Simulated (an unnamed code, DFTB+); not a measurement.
# Static dielectric constant and longitudinal phonon frequencies of rutile-type HfO₂ normal to the c axis

## Three modes and one field

I have a linear-response calculation for HfO₂ in the rutile structure (P4₂/mnm), and I want to check its polar modes by hand. This is not one of the established bulk phases of hafnia, so the numbers should not be carried over to the monoclinic crystal or to amorphous gate films.

Three infrared-active modes are polarised normal to c. What static dielectric constant do they give, and which longitudinal frequencies? The first sets the capacitance of a layer. The second set the upper edges of the infrared reflection bands and the phonon energies that scatter carriers most strongly. I also want to know how far off I would be if I treated each mode by itself, as one often does on paper.

| quantity | symbol | value | unit | origin |
| --- | --- | --- | --- | --- |
| volume of the primitive cell | Ω | 73.059 | Å³ | computed [1] |
| electronic dielectric constant along this axis | ε_∞ | 4.626 | – | computed [1] |
| transverse frequency of polar mode 1 | ω_1 | 203.2 | cm⁻¹ | computed [1] |
| oscillator strength of mode 1, the squared mode charge (Σ Z* e/√M)² | S_1 | 0.8349 | e²/u | computed [1] |
| transverse frequency of polar mode 2 | ω_2 | 221.1 | cm⁻¹ | computed [1] |
| oscillator strength of mode 2, the squared mode charge (Σ Z* e/√M)² | S_2 | 0.2563 | e²/u | computed [1] |
| transverse frequency of polar mode 3 | ω_3 | 470.3 | cm⁻¹ | computed [1] |
| oscillator strength of mode 3, the squared mode charge (Σ Z* e/√M)² | S_3 | 1.500 | e²/u | computed [1] |

[1] Computed: unnamed code, DFT LDA, scalar-relativistic, plane waves, PAW.

Constants: e = 1.6022×10⁻¹⁹ C; u = 1.6605×10⁻²⁷ kg; e^2/4πε_0 = 14.4 eV Å; c = 2.9979×10⁸ m/s.

## From mode charge to ε(ω)

I take the modes as harmonic and undamped. A mode of amplitude Q and mode charge p = Σ Z\*e/√M obeys

Q̈ = −ω_j²Q + pE

and adds pQ/Ω to the polarisation, where Ω without an index is the cell volume. Solving for Q at frequency ω and summing over the modes gives

ε(ω) = ε∞ + Σ Ω_j²/(ω_j² − ω²), with Ω_j² = S_j/(ε₀Ω) and S_j = p_j²

In wavenumbers this is Ω_j² = K S_j/Ω, where K is the value for a strength of 1 e²/u in a volume of 1 Å³. Below, 1.6022×10⁻¹⁹ turns eV into J, 10⁻²⁰ turns Å² into m², and 100 turns m/s into cm/s:

K = 4π × 14.4 × 1.6022×10⁻¹⁹ / [1.6605×10⁻²⁷ × 10⁻²⁰ × (2π × 2.9979×10⁸ × 100)²] = 4.9210×10⁷ cm⁻² Å³ u/e²

The three squared plasma frequencies follow:

Ω₁² = 4.9210×10⁷ × 0.8349 / 73.059 = 5.624×10⁵ cm⁻²

Ω₂² = 4.9210×10⁷ × 0.2563 / 73.059 = 1.726×10⁵ cm⁻²

Ω₃² = 4.9210×10⁷ × 1.500 / 73.059 = 1.010×10⁶ cm⁻²

## The static constant

At ω = 0 the contributions simply add:

ε(0) = 4.626 + 5.624×10⁵/203.2² + 1.726×10⁵/221.1² + 1.010×10⁶/470.3²

ε(0) = 4.626 + 13.62 + 3.531 + 4.566 = 26.34

Mode 1 supplies about half of it, although mode 3 is the stronger oscillator: the low frequency counts as 1/ω².

The cell is held fixed in this sum. That costs nothing here, because the structure has an inversion centre and so no piezoelectric strain.

## Each mode alone

In a longitudinal wave D = 0, so the modes together set up the field E = −Σ p_jQ_j/(ε₀ε∞Ω). Put back into the equation of motion, it gives a matrix for the squared frequencies:

D_ij = ω_i² δ_ij + Ω_iΩ_j/ε∞

Treating a mode alone means keeping only its diagonal element. For the strongest mode:

ω_L3(alone) = √(470.3² + 1.010×10⁶/4.626) = 663.0 cm⁻¹

This must come out too low or just right for the top mode, since the largest eigenvalue of a symmetric matrix is never below a diagonal element.

For mode 1, Ω₁²/ε∞ is about three times ω₁², so alone it would move to twice its frequency, roughly 400 cm⁻¹. That is well past mode 2, which already looks wrong. Mode 2 alone would go to roughly 290 cm⁻¹.

The approximation needs Ω_j²/ε∞ to be small beside the spacings of the squared transverse frequencies. For mode 3 it is about 2.2×10⁵ cm⁻², against a spacing of about 1.7×10⁵ cm⁻² to mode 2.

## All three together

The proper longitudinal frequencies are the zeros of ε(ω). Between two poles ε rises from −∞ to +∞, and above the last pole it rises from −∞ to ε∞, so exactly one zero lies above each transverse frequency and below the next. I bracketed each one:

ε(ω) a little below and above each zero (arithmetic):

| zero | ω below (cm⁻¹) | ε | ω above (cm⁻¹) | ε |
| --- | --- | --- | --- | --- |
| 1 | 215.34 | −31.623 | 218.00 | 47.023 |
| 2 | 314.20 | −0.38232 | 318.20 | 0.37206 |
| 3 | 733.96 | −0.037994 | 737.96 | 0.037329 |

I then halved each bracket repeatedly, keeping the half in which ε changes sign:

ω_L1 = 216.7 cm⁻¹, ω_L2 = 316.2 cm⁻¹, ω_L3 = 736.0 cm⁻¹

As a check, ε(ω) can be written as ε∞ Π(ω_Lj² − ω²)/(ω_j² − ω²), which at ω = 0 is the generalised Lyddane–Sachs–Teller relation:

ε∞ Π(ω_L/ω)² = 4.626 × (216.7/203.2 × 316.2/221.1 × 736.0/470.3)² = 26.35

This agrees with the direct sum within rounding.

## Against the full calculation

| quantity | by hand | reference | unit | hand value less reference |
| --- | --- | --- | --- | --- |
| strongest mode taken alone, against the diagonalisation of the dynamical matrix with the macroscopic field (longitudinal mode next above it) | 663.0 | 736.0 (a) | cm⁻¹ | −73 (−9.9 %) |
| highest zero of ε(ω), against the diagonalisation of the dynamical matrix with the macroscopic field | 736.0 | 736.0 (a) | cm⁻¹ | 0 (+0.0 %) |
| static dielectric constant, against the relaxed-ion tensor of the same run | 26.34 | 26.34 (a) | – | 0 (+0.0 %) |

(a) Full calculation, as in [1].

The last two lines test only my units and bookkeeping, since the program does equivalent algebra on the same inputs. The first line tests the single-mode approximation. Mode 3 alone falls 73 cm⁻¹ short, and the neglected coupling accounts for all of it, as the same data with all three modes give 736.0 cm⁻¹. Most of the push comes from mode 1, whose strength is over three times that of mode 2: the matrix for modes 1 and 3 only already has its upper root at roughly 720 cm⁻¹.

The single-mode picture does worst for mode 1, where its 400 cm⁻¹ is nearly twice the zero that follows that mode. For mode 2 its value of roughly 290 cm⁻¹ is too low by less than a tenth. The pairing is itself a convention, because the longitudinal vibrations are mixtures of the transverse ones. The trace of the matrix fixes the sum of the squared frequencies, so the isolated treatment keeps the total and distributes it wrongly.

ε is negative from each transverse frequency to the zero above it, which gives three bands of high reflectivity. The window between the first two is only 4.4 cm⁻¹ wide, and ordinary damping would largely blur it.

## What I would compute next

The runs behind the computed values (settings):

| task | program | k mesh | q mesh or supercell | cutoff | occupations | volume an atom (Å³) | gap on the mesh (eV) |
| --- | --- | --- | --- | --- | --- | --- | --- |
| phonons by linear response | unnamed code | 4×4×8 | 2×2×4 | 420 eV | fixed | 12.177 | 3.88 |

First I would repeat the linear response with PBEsol at its own relaxed volume. LDA usually binds oxides too tightly, which tends to stiffen soft polar modes. I expect ω₁ to fall and ε(0) to rise: 5 % off ω₁ adds about 1.5.

Then I would recompute ε∞ with a hybrid functional. The LDA gap of 3.88 eV is probably too small, and ε∞ correspondingly too large. Near the third zero ε climbs by about 0.019 per cm⁻¹, so an ε∞ lower by 5 % would raise ω_L3 by about 12 cm⁻¹ and hardly move the first two zeros. That is far less than the error of treating the mode alone.

Measured cost of this study's runs, whether or not they are used above (HfO2, 6 atoms), all on 2 threads of AMD EPYC 9R45 (Zen 5), shared host:

| program | run | level | k-mesh | cutoff | q-mesh | wall time |
| --- | --- | --- | --- | --- | --- | --- |
| unnamed code | cell relaxation | LDA | 4×4×6 | 420 eV | – | 6.7 s |
| unnamed code | cell relaxation | LDA | 4×4×8 | 420 eV | – | 2.8 s |
| unnamed code | DFPT phonons | LDA | 4×4×8 | 420 eV | 2×2×4 | 3.4 min |

[Starting structures of one or more of these runs were taken from the Materials Project.]
